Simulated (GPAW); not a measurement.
# How TePb absorbs and reflects light

Aim: the dielectric function of TePb, and the optical constants that follow from it.

Calculated with GPAW 26.7.0; DFT, PBE, plane-wave PAW (GPAW data sets), scalar-relativistic, RPA, optical limit.

### Step 1. The structure

It takes space group Fm-3m (No. 225, cubic). The conventional cell has a = 6.462 Å, b = 6.462 Å, c = 6.462 Å, α = 90.00°, β = 90.00°, γ = 90.00°. Pb has 6 Te at 3.23 Å nearest. Nearest to Te lie 6 Pb at 3.23 Å. Farther neighbours and most contacts between anions are not listed.

### Step 2. Ground state

The self-consistent density comes first; it also tells whether there is a gap, which decides the occupations and the need for a Drude term.

This step: DFT, PBE, plane-wave PAW (GPAW data sets), scalar-relativistic, ground state (GPAW 26.7.0).

The input, gs.py:

```python
from ase import Atoms
from ase.dft.bandgap import bandgap
from gpaw import GPAW, PW, FermiDirac

atoms = Atoms(['Pb', 'Te'],
              cell=[[0.000000000000, 3.231000000000, 3.231000000000],
                    [3.231000000000, 0.000000000000, 3.231000000000],
                    [3.231000000000, 3.231000000000, 0.000000000000]],
              scaled_positions=[[0.000000000000, 0.000000000000, 0.000000000000],
                                [0.500000000000, 0.500000000000, 0.500000000000]],
              pbc=[True, True, True])
atoms.calc = GPAW(mode=PW(500), xc='PBE', kpts={'size': (6, 6, 6), 'gamma': True},
                  occupations=FermiDirac(0.05), maxiter=150, txt='gs.txt')
print('energy (eV)', atoms.get_potential_energy())
print('Fermi level (eV)', atoms.calc.get_fermi_level())
print('valence electrons', atoms.calc.get_number_of_electrons())
print('gap (eV)', bandgap(atoms.calc, output=None)[0])
print('direct gap (eV)', bandgap(atoms.calc, direct=True, output=None)[0])
atoms.calc.write('gs.gpw')
```

The run is started by

```
> OMP_NUM_THREADS=1 python gs.py
```

Numbers of over 12 decimals in the logs are rounded to 6 here.

Output:

```text
__  _  _
 | _ |_)|_||  |
 |__||  | ||/\| - 26.7.0

Versions:
  Python: 3.12.14
  ASE:    3.29.0
  Numpy:  2.5.5
  Scipy:  1.18.1
  Libxc:  7.0.0

Input parameters:
  mode=PW(ecut=500.0),
  kpts=MonkhorstPack(size=(6, 6, 6), gamma=True),
  maxiter=150,
  occupations=Occupations(name='fermi-dirac', width=0.05, fixmagmom=False),
  xc=XC(name='PBE')

Diagonalizing LCAO Hamiltonian
Converting LCAO to pw mode

                 Te

       Pb

Atoms  # Å, Bohr magnetons
|   | symbol |        x |        y |        z |    initial magnetic moments |
| 0 |     Pb | 0.000000 | 0.000000 | 0.000000 | ( 0.0000,  0.0000,  0.0000) |
| 1 |     Te | 3.231000 | 3.231000 | 3.231000 | ( 0.0000,  0.0000,  0.0000) |

Unit cell  # Å
| periodic |        x |        y |        z |  lengths |    angles |
|      yes | 0.000000 | 3.231000 | 3.231000 | 4.569324 | 60.000000 |
|      yes | 3.231000 | 0.000000 | 3.231000 | 4.569324 | 60.000000 |
|      yes | 3.231000 | 3.231000 | 0.000000 | 4.569324 | 60.000000 |

Number of symmetries: 48
Symmetry operations  # r_c * U_cc + t_c -> r_c
|    | kind |            matrix            |
|  0 |  σ   |  1, 0, 0,  1, 0,-1,  1,-1, 0 |
|  1 |  C2  |  1, 0, 0,  1,-1, 0,  1, 0,-1 |
|  2 |  E   |  1, 0, 0,  0, 1, 0,  0, 0, 1 |
|  3 |  σ   |  1, 0, 0,  0, 0, 1,  0, 1, 0 |
|  4 |  C4  |  1, 0,-1,  1, 0, 0,  1,-1, 0 |
|  5 |  S6  |  1, 0,-1,  1,-1, 0,  1, 0, 0 |
|  6 |  σ   |  1, 0,-1,  0, 1,-1,  0, 0,-1 |
|  7 |  C3  |  1, 0,-1,  0, 0,-1,  0, 1,-1 |
|  8 |  S6  |  1,-1, 0,  1, 0, 0,  1, 0,-1 |
|  9 |  C4  |  1,-1, 0,  1, 0,-1,  1, 0, 0 |
| 10 |  C3  |  1,-1, 0,  0,-1, 1,  0,-1, 0 |
| 11 |  σ   |  1,-1, 0,  0,-1, 0,  0,-1, 1 |
| 12 |  σ   |  0, 1, 0,  1, 0, 0,  0, 0, 1 |
| 13 |  C4  |  0, 1, 0,  0, 1,-1, -1, 1, 0 |
| 14 |  C3  |  0, 1, 0,  0, 0, 1,  1, 0, 0 |
| 15 |  S6  |  0, 1, 0, -1, 1, 0,  0, 1,-1 |
| 16 |  C2  |  0, 1,-1,  1, 0,-1,  0, 0,-1 |
| 17 |  σ   |  0, 1,-1,  0, 1, 0, -1, 1, 0 |
| 18 |  S4  |  0, 1,-1,  0, 0,-1,  1, 0,-1 |
| 19 |  C4  |  0, 1,-1, -1, 1, 0,  0, 1, 0 |
| 20 |  C3  |  0, 0, 1,  1, 0, 0,  0, 1, 0 |
| 21 |  σ   |  0, 0, 1,  0, 1, 0,  1, 0, 0 |
| 22 |  S6  |  0, 0, 1,  0,-1, 1, -1, 0, 1 |
| 23 |  C4  |  0, 0, 1, -1, 0, 1,  0,-1, 1 |
| 24 |  S4  |  0, 0,-1,  1, 0,-1,  0, 1,-1 |
| 25 |  C3  |  0, 0,-1,  0, 1,-1,  1, 0,-1 |
| 26 |  C2  |  0, 0,-1,  0,-1, 0, -1, 0, 0 |
| 27 |  S6  |  0, 0,-1, -1, 0, 0,  0,-1, 0 |
| 28 |  S4  |  0,-1, 1,  1,-1, 0,  0,-1, 0 |
| 29 |  C4  |  0,-1, 1,  0, 0, 1, -1, 0, 1 |
| 30 |  C2  |  0,-1, 1,  0,-1, 0,  1,-1, 0 |
| 31 |  σ   |  0,-1, 1, -1, 0, 1,  0, 0, 1 |
| 32 |  C3  |  0,-1, 0,  1,-1, 0,  0,-1, 1 |
| 33 |  S6  |  0,-1, 0,  0, 0,-1, -1, 0, 0 |
| 34 |  S4  |  0,-1, 0,  0,-1, 1,  1,-1, 0 |
| 35 |  C2  |  0,-1, 0, -1, 0, 0,  0, 0,-1 |
| 36 |  C2  | -1, 1, 0,  0, 1, 0,  0, 1,-1 |
| 37 |  S6  | -1, 1, 0,  0, 1,-1,  0, 1, 0 |
| 38 |  S4  | -1, 1, 0, -1, 0, 1, -1, 0, 0 |
| 39 |  C3  | -1, 1, 0, -1, 0, 0, -1, 0, 1 |
| 40 |  S6  | -1, 0, 1,  0, 0, 1,  0,-1, 1 |
| 41 |  C2  | -1, 0, 1,  0,-1, 1,  0, 0, 1 |
| 42 |  C3  | -1, 0, 1, -1, 1, 0, -1, 0, 0 |
| 43 |  S4  | -1, 0, 1, -1, 0, 0, -1, 1, 0 |
| 44 |  C2  | -1, 0, 0,  0, 0,-1,  0,-1, 0 |
| 45 |  i   | -1, 0, 0,  0,-1, 0,  0, 0,-1 |
| 46 |  σ   | -1, 0, 0, -1, 1, 0, -1, 0, 1 |
| 47 |  C2  | -1, 0, 0, -1, 0, 1, -1, 1, 0 |

BZ-sampling:
  Number of BZ points: 216
  Number of IBZ points: 16

  Monkhorst-Pack size: [6, 6, 6]
  Monkhorst-Pack shift: [0.083333, 0.083333, 0.083333]

K-points  # in reciprocal-cell coordinates
|     |                                coordinates |     weight |
|   0 | (  0.00000000,   0.00000000,   0.00000000) | 0.00462963 |
|   1 | (  0.16666667,   0.16666667,   0.00000000) | 0.02777778 |
|   2 | (  0.16666667,   0.16666667,   0.16666667) | 0.03703704 |
|   3 | (  0.33333333,   0.16666667,   0.16666667) | 0.05555556 |
|   4 | (  0.33333333,   0.33333333,  -0.33333333) | 0.05555556 |
|   5 | (  0.33333333,   0.33333333,   0.00000000) | 0.02777778 |
|   6 | (  0.33333333,   0.33333333,   0.16666667) | 0.11111111 |
|   7 | (  0.33333333,   0.33333333,   0.33333333) | 0.03703704 |
|   8 | (  0.50000000,   0.33333333,  -0.33333333) | 0.11111111 |
|   9 | (  0.50000000,   0.33333333,  -0.16666667) | 0.05555556 |
| ... |                                            |            |
|  15 | (  0.50000000,   0.50000000,   0.50000000) | 0.01851852 |

Plane wave coefficients: 1736
Cutoff: 500.0 eV

Spin-components: 1 (collinear spins)
Bands:           13
Projectors:      11
Spin-degeneracy: 2
Datatype:        complex128

Parallelization:
  kpt:    1
  domain: 1
  band:   1

Density:
  Valence electrons: 20.0
  Components: 1
  Grid points: [24 24 24]
  Charge: 0.0  # |e|

Potential:
  Grid points: [24 24 24]

species:
  Pb:
    name:    Lead
    id:
    Z:       82.0
    valence: 14
    core:    68
    charge:  0.0  # [|e|]
    compensation charges:
      type: gauss
      rc: 0.38  # [Å]
      lmax: 2
    cutoffs:
      filter: 2.36  # [Å]
      core: 2.43  # [Å]
    projectors
    | kind |    occ | energy [eV] | rcut [Å] |
    |   6s |  2.000 |     -11.969 |    1.259 |
    |   6p |  2.000 |      -3.506 |    1.275 |
    |   5d | 10.000 |     -21.211 |    1.217 |
    |    s |        |      15.243 |    1.259 |
    |    p |        |      23.705 |    1.275 |
    |    d |        |       6.001 |    1.217 |

    Using partial waves for Pb as LCAO basis

  Te:
    name:    Tellurium
    id:
    Z:       52.0
    valence: 6
    core:    46
    charge:  0.0  # [|e|]
    compensation charges:
      type: gauss
      rc: 0.36  # [Å]
      lmax: 2
    cutoffs:
      filter: 2.09  # [Å]
      core: 3.17  # [Å]
    projectors
    | kind |    occ | energy [eV] | rcut [Å] |
    |   5s |  2.000 |     -15.089 |    1.180 |
    |   5p |  4.000 |      -5.955 |    1.196 |
    |    s |        |      12.123 |    1.180 |
    |    p |        |      21.256 |    1.196 |
    |    d |        |       0.000 |    1.238 |

    Using partial waves for Te as LCAO basis

Reference energy: -752065.146798  # eV

eigensolver:
  PPCG
  Converge bands: occupied
  niter=2

density mixing:
  MSR1-Mixer
  Pratt-step length: 0.05
  Maximum mixing coefficient: 0.75
  Old densities: 10
  SVD Regularization: 0.005
  Good broyden scale: 1.0
  Trust region scale: 1.0
  Backstep threshold: 4.0
  History deletion threshold: 6.0
  Fourier metric: weight=20.0, sigma=0.015

occupation numbers:
  Fermi-Dirac:
    width: 0.0500  # eV

poisson solver:
  ecut: 4000.0  # eV

xc functional:
  name: PBE with 2 nearest neighbor stencil

convergence criteria:
- Maximum [total energy] change in last 3 cyles: 0.0005 eV / valence electron
- Maximum integral of absolute [dens]ity change: 0.0001 electrons / valence electron
- Maximum integral of absolute [eigenst]ate change: 4e-08 eV^2 / valence electron
maximum number of iterations: 150

SCF iterations
|iter     |      energy | eigst |  dens |
|iter:   1||   -7.897587 | -0.00 |       |
|iter:   2||   -7.879362 | -1.78 | -1.35 |
|iter:   3||   -7.792311 | -1.86 | -1.40 |
|iter:   4||   -7.794231 | -3.53 | -1.92 |
|iter:   5||   -7.794904c| -4.21 | -2.34 |
|iter:   6||   -7.794935c| -5.35 | -3.20 |
|iter:   7||   -7.794937c| -6.53 | -3.68 |
|iter:   8||   -7.794937c| -7.45c| -4.42c|

Converged in 8 steps
SCF loop duration: 4.641 s (0.580 s/step)
Energy contributions relative to reference atoms: (reference = -752065.146798)

Energy contributions:
  Kinetic:          19.980894
  Coulomb:         -20.268714
  Zero:              0.149134
  External:          0.000000
  Xc:               -7.656236
  Entropy:          -0.000030
  Spinorbit:         0.000000
  ----------------------------
  Free energy:      -7.794952
  Extrapolated:     -7.794937

dipole moment: (-27.310990, -27.310990, -27.310990)  # |e|*Ang

Fermi level: 6.044
Eigenvalues  # (at kpt = [0.000, 0.000, 0.000])
| band index |      eig [eV] | occ [0-2] |
|          0 |       -11.050 |     2.000 |
|        ... |               |           |
|          2 |       -11.037 |     2.000 |
|          3 |       -11.037 |     2.000 |
|          4 |       -11.037 |     2.000 |
|          5 |        -6.328 |     2.000 |
|          6 |         0.142 |     2.000 |
|          7 |         4.303 |     2.000 |
|          8 |         4.303 |     2.000 |
|          9 |         4.303 |     2.000 |
|         10 |         9.720 |     0.000 |
|         11 |         9.720 |     0.000 |
|         12 |         9.720 |     0.000 |

Gap: 0.692 eV
Transition (v -> c):
  (s=0, k=15, n=9, [0.50, 0.50, 0.50]) -> (s=0, k=15, n=10, [0.50, 0.50, 0.50])
No difference between direct/indirect transitions

--- standard output ---
energy (eV) -7.794937
Fermi level (eV) 6.043580
valence electrons 20.0
gap (eV) 0.692173
direct gap (eV) 0.692173
```

The job ended after 6 s (1 thread of Arm Neoverse V2, shared host; peak memory 0.15 GiB).

Numbers from this step:

| Property | Result |
| --- | --- |
| energy | -7.795 eV |
| Fermi energy | 6.044 eV |
| gap on the k-mesh | 0.6922 eV |
| direct gap on the mesh | 0.6922 eV |
| electrons | 20 |

There is a gap, 0.69 eV on this mesh (points off the mesh can give less), so no carriers' term is needed.

### Step 3. Bands for the response

At the fixed density, many empty bands are solved on the mesh of the response, since the spectrum sums over them.

This step: DFT, PBE, plane-wave PAW (GPAW data sets), scalar-relativistic, bands at fixed density (GPAW 26.7.0).

The input, nscf.py:

```python
from ase.dft.bandgap import bandgap
from gpaw import GPAW, FermiDirac

calc = GPAW('gs.gpw').fixed_density(kpts={'size': (9, 9, 9), 'gamma': True}, nbands=48, convergence={'bands': 42},
                                    occupations=FermiDirac(0.001), txt='nscf.txt')
print('gap (eV)', bandgap(calc, output=None)[0])
print('direct gap (eV)', bandgap(calc, direct=True, output=None)[0])
print('top band over the Fermi level (eV)', min(calc.get_eigenvalues(kpt=k)[41] for k in range(len(calc.get_ibz_k_points()))) - calc.get_fermi_level())
calc.write('full.gpw', mode='all')
```

The run is started by

```
> OMP_NUM_THREADS=1 python nscf.py
```

Output:

```text
Diagonalizing LCAO Hamiltonian
Converting LCAO to pw mode
convergence criteria:
- Maximum integral of absolute [eigenst]ate change: 4e-08 eV^2 / valence electron
maximum number of iterations: 150

SCF iterations
|iter     |      energy | eigst |  dens |
|iter:   1||             | +3.73 |       |
|iter:   2||             | +2.37 |       |
|iter:   3||             | +1.50 |       |
|iter:   4||             | +0.58 |       |
|iter:   5||             | -0.16 |       |
|iter:   6||             | -0.92 |       |
|iter:   7||             | -1.64 |       |
|iter:   8||             | -2.41 |       |
|iter:   9||             | -3.14 |       |
|iter:  10||             | -3.91 |       |
|iter:  11||             | -4.66 |       |
|iter:  12||             | -5.38 |       |
|iter:  13||             | -6.05 |       |
|iter:  14||             | -6.59 |       |
|iter:  15||             | -7.07 |       |
|iter:  16||             | -7.51c|       |
SCF steps: 16
  __  _  _
 | _ |_)|_||  |
 |__||  | ||/\| - 26.7.0

Versions:
  Python: 3.12.14
  ASE:    3.29.0
  Numpy:  2.5.5
  Scipy:  1.18.1
  Libxc:  7.0.0

Input parameters:
  mode=PW(ecut=500.0),
  convergence={'bands': 42},
  gpts=array([24, 24, 24]),
  kpts=MonkhorstPack(size=(9, 9, 9), gamma=True),
  maxiter=150,
  nbands=48,
  occupations=Occupations(name='fermi-dirac', width=0.001, fixmagmom=False),
  parallel={},
  xc=XC(name='PBE')

--- standard output ---
gap (eV) 0.875650
direct gap (eV) 0.875650
top band over the Fermi level (eV) 27.703597
```

Elapsed: 64 s, on 1 thread; peak memory 0.21 GiB.

Numbers from this step:

| Item | Value |
| --- | --- |
| gap on the k-mesh | 0.8757 eV |
| direct gap on the mesh | 0.8757 eV |

### Step 4. Dielectric function, RPA

Transitions between filled and empty bands, summed over the zone, give the optical response, so mesh, band count and broadening shape it.

The induced potential is part of this response.

This step: DFT, PBE, plane-wave PAW (GPAW data sets), scalar-relativistic, RPA, optical limit (GPAW 26.7.0).

The input, df.py:

```python
from gpaw.response.df import DielectricFunction

df = DielectricFunction('full.gpw', frequencies={'type': 'nonlinear', 'domega0': 0.03, 'omega2': 8},
                        ecut=50,
                        eta=0.15,
                        nbands=42,
                        txt='df.txt')
for direction in ['x']:
    df.get_dielectric_function(xc='RPA', direction=direction, filename=f'df_{direction}.csv')
```

The run is started by

```
> OMP_NUM_THREADS=1 python df.py
```

Output:

```text
Using integrator: PointIntegrator
NonLinearFrequencyDescriptor(from 0.000 to 47.973 eV, 460 points)
Nonperiodic BCs:  [False False False]
Using integrator: PointIntegrator
NonLinearFrequencyDescriptor(from 0.000 to 47.973 eV, 460 points)
Nonperiodic BCs:  [False False False]

Calculating chi0 body with:
    Ground state adapter containing:
    Number of spins: 1
    Number of kpoints: 729
    Number of irreducible kpoints: 35
    Number of completely occupied states: 10
    Number of partially occupied states: 10

    Linear response parametrization:
    q_c: [0.0, 0.0, 0.0]
    Number of frequency points: 460
    Planewave cutoff: 50.0
    Number of bands: 42
    Number of planewaves: 59
    Broadening (eta): 0.15

Integrating chi0 body.

Symmetries of q_c:
    Direct symmetries (Uq -> q): 48
    Indirect symmetries (TUq -> q): 0
In total 48 allowed symmetries.

35 groups of equivalent kpoints. 95.198903% reduction.

Integral kind: spectral function

Calculating chi0 optical extensions with:
    Ground state adapter containing:
    Number of spins: 1
    Number of kpoints: 729
    Number of irreducible kpoints: 35
    Number of completely occupied states: 10
    Number of partially occupied states: 10

    Linear response parametrization:
    Number of frequency points: 460
    Planewave cutoff: 50.0
    Number of bands: 42
    Number of planewaves: 59
    Broadening (eta): 0.15
Integrating chi0 head and wings.

Symmetries of q_c:
    Direct symmetries (Uq -> q): 48
    Indirect symmetries (TUq -> q): 0
In total 48 allowed symmetries.

35 groups of equivalent kpoints. 95.198903% reduction.

Integral kind: spectral function wings
```

Wall time 8.8 s (1 thread); peak memory 0.3 GiB.

Numbers from this step:

```
electronic dielectric constant ε∞, mean over x, y and z (by symmetry where fewer were run) : 26.96
```

Sum at mesh points, not converged in k; values under the direct gap are tails of Lorentzian lines. Im ε, E ∥ x against photon energy; read off at these points:

| photon energy (eV) | Im ε, E ∥ x |
| --- | --- |
| 0.00 | 0 |
| 0.50 | 1.27 |
| 1.00 | 5.28 |
| 1.50 | 23.7 |
| 1.91 | 64.2 |
| 2.00 | 58.8 |
| 2.50 | 32.0 |
| 3.00 | 11.5 |
| 3.50 | 7.43 |
| 4.00 | 3.88 |
| 4.50 | 3.03 |
| 5.00 | 1.96 |
| 5.50 | 2.21 |
| 6.00 | 2.88 |
| 6.50 | 2.97 |
| 7.00 | 3.77 |
| 7.50 | 3.17 |
| 8.00 | 2.16 |
| 8.50 | 1.54 |
| 9.00 | 1.58 |
| 9.50 | 1.09 |
| 10.00 | 1.36 |
| 10.50 | 1.02 |
| 11.00 | 1.07 |
| 11.50 | 0.776 |
| 12.00 | 0.738 |
| 12.50 | 0.586 |
| 13.00 | 0.469 |
| 13.50 | 0.591 |

Sum at mesh points, not converged in k. The reflectivity at normal incidence, E ∥ x by photon energy; read off at these points:

| photon energy (eV) | reflectivity at normal incidence, E ∥ x (%) |
| --- | --- |
| 0.000 | 45.8 |
| 0.250 | 46.1 |
| 0.500 | 47.1 |
| 0.750 | 48.8 |
| 1.000 | 51.3 |
| 1.250 | 55.5 |
| 1.500 | 57.1 |
| 1.750 | 63.1 |
| 2.000 | 68.6 |
| 2.250 | 68.9 |
| 2.500 | 73.6 |
| 2.750 | 76.2 |
| 3.000 | 73.5 |
| 3.250 | 70.1 |
| 3.500 | 70.2 |
| 3.750 | 72.1 |
| 4.000 | 70.9 |
| 4.250 | 66.5 |
| 4.500 | 65.5 |
| 4.750 | 64.5 |
| 5.000 | 58.2 |
| 5.250 | 42.5 |
| 5.500 | 35.7 |
| 5.750 | 27.5 |
| 6.000 | 26.6 |
| 6.250 | 31.8 |
| 6.500 | 31.0 |
| 6.750 | 29.1 |
| 7.000 | 32.9 |
| 7.250 | 39.0 |
| 7.500 | 43.8 |
| 7.750 | 46.9 |
| 8.000 | 42.0 |
| 8.250 | 45.3 |
| 8.500 | 40.8 |
| 8.750 | 35.8 |
| 9.000 | 38.8 |
| 9.250 | 40.7 |
| 9.350 | 42.0 |
| 9.500 | 38.0 |
| 9.750 | 28.3 |
| 10.000 | 33.8 |
| 10.250 | 34.1 |
| 10.448 | 36.0 |
| 10.500 | 35.2 |
| 10.750 | 28.6 |
| 11.000 | 35.4 |
| 11.177 | 38.7 |
| 11.250 | 38.4 |
| 11.500 | 33.8 |
| 11.750 | 31.0 |
| 12.000 | 25.9 |
| 12.250 | 27.9 |
| 12.500 | 31.8 |
| 12.750 | 27.1 |
| 13.000 | 28.9 |
| 13.250 | 18.6 |
| 13.500 | 21.2 |
| 13.750 | 27.0 |

The loss function −Im 1/ε at q → 0, E ∥ x has structure finer than the step of the table below, so its rows give means over 0.5 eV, whole bins alone (the curve runs from 0 to 14.0 eV). Peaks (eV: height): 13.08: 2.14.

Sum at mesh points, not converged in k; values under the direct gap are tails of Lorentzian lines. Table of loss function −Im 1/ε at q → 0, E ∥ x by energy loss; means over each step:

energy loss (eV), loss function −Im 1/ε at q → 0, E ∥ x and a bar:
```
      0.5       0.00 
      1.0       0.00 
      1.5       0.01 
      2.0       0.02 
      2.5       0.02 
      3.0       0.04 #
      3.5       0.05 #
      4.0       0.07 #
      4.5       0.10 ##
      5.0       0.20 ###
      5.5       0.35 ######
      6.0       0.32 #####
      6.5       0.30 #####
      7.0       0.25 ####
      7.5       0.24 ####
      8.0       0.30 #####
      8.5       0.40 #######
      9.0       0.44 #######
      9.5       0.58 ##########
     10.0       0.59 ##########
     10.5       0.71 ############
     11.0       0.70 ############
     11.5       0.98 ################
     12.0       1.20 ####################
     12.5       1.33 ######################
     13.0       1.82 ##############################
     13.5       1.72 ############################
```

Sum at mesh points, not converged in k; values under the direct gap are tails of Lorentzian lines. The Im ε, E ∥ x by photon energy; read off at these points:

| photon energy (eV) | without local fields | with local fields |
| --- | --- | --- |
| 0.00 | 0 | 0 |
| 0.50 | 1.40 | 1.27 |
| 1.00 | 5.85 | 5.28 |
| 1.50 | 26.9 | 23.7 |
| 1.88 | 71.3 | 63.5 |
| 1.91 | 71.2 | 64.2 |
| 2.00 | 63.3 | 58.8 |
| 2.50 | 31.0 | 32.0 |
| 3.00 | 11.2 | 11.5 |
| 3.50 | 7.45 | 7.43 |
| 4.00 | 3.87 | 3.88 |
| 4.50 | 3.09 | 3.03 |
| 5.00 | 2.17 | 1.96 |
| 5.50 | 2.93 | 2.21 |
| 6.00 | 4.13 | 2.88 |
| 6.50 | 4.14 | 2.97 |
| 7.00 | 5.10 | 3.77 |
| 7.50 | 3.34 | 3.17 |
| 8.00 | 2.47 | 2.16 |
| 8.50 | 1.88 | 1.54 |
| 9.00 | 1.95 | 1.58 |
| 9.50 | 1.56 | 1.09 |
| 10.00 | 1.61 | 1.36 |
| 10.50 | 1.07 | 1.02 |
| 11.00 | 1.03 | 1.07 |
| 11.50 | 0.791 | 0.776 |
| 12.00 | 0.839 | 0.738 |
| 12.50 | 0.606 | 0.586 |
| 13.00 | 0.491 | 0.469 |
| 13.50 | 0.557 | 0.591 |

From ε follow the optical constants at some laser and lamp lines:

| wavelength (nm) | n | k | R (%) | 1/α |
| --- | --- | --- | --- | --- |
| 1550 | 5.69 | 0.276 | 49.2 | 447 nm |
| 1064 | 6.46 | 0.774 | 54.0 | 109 nm |
| 532 | 4.03 | 5.484 | 70.9 | 7.7 nm |
| 450 | 1.84 | 4.782 | 76.2 | 7.5 nm |
| 405 | 1.41 | 3.832 | 72.5 | 8.4 nm |
| 308 | 0.74 | 2.607 | 70.0 | 9.4 nm |
| 193 | 1.08 | 1.442 | 32.6 | 11 nm |

Below the direct gap, k and the depth come from the tails of the Lorentzian lines, not from transitions.

### Step 5. What came out

```json
{
 "electronic dielectric constant ε∞, mean over x, y and z (by symmetry where fewer were run) (RPA)": "27.0"
}
```

At this level (PBE, RPA) TePb has ε∞ = 27.0 and n = 5.69 at 1550 nm. On the mesh the gap is 0.88 eV and the least direct gap 0.88 eV. Local fields change the static value along x from 29.17 to 26.96 (-8 %). Excitons and phonon-assisted transitions are missing; PBE gaps are as a rule too small, which pulls the onset down and ε∞ up, while the missing spin-orbit coupling works the other way with such heavy atoms. Spin-orbit coupling is left out although heavy atoms are present. The sum runs over mesh points 0.19 Å⁻¹ apart with no interpolation, so peaks are partly noise of the mesh; over so small a direct gap single mesh points weigh heavily, so ε∞, n and their changes from run to run can be far off.

[Machine, clock and banner lines and Python warnings are left out of the logs.]

[Logs are printed without paths, hosts, clocks, repeated set-up lines and the standing remarks that a program may print on its own settings, such as how far it seeks lower states.]

[Hosts, paths, dates, database ids (printed as entryN), source tags and the programs' standing remarks are cut or masked in the printed files.]
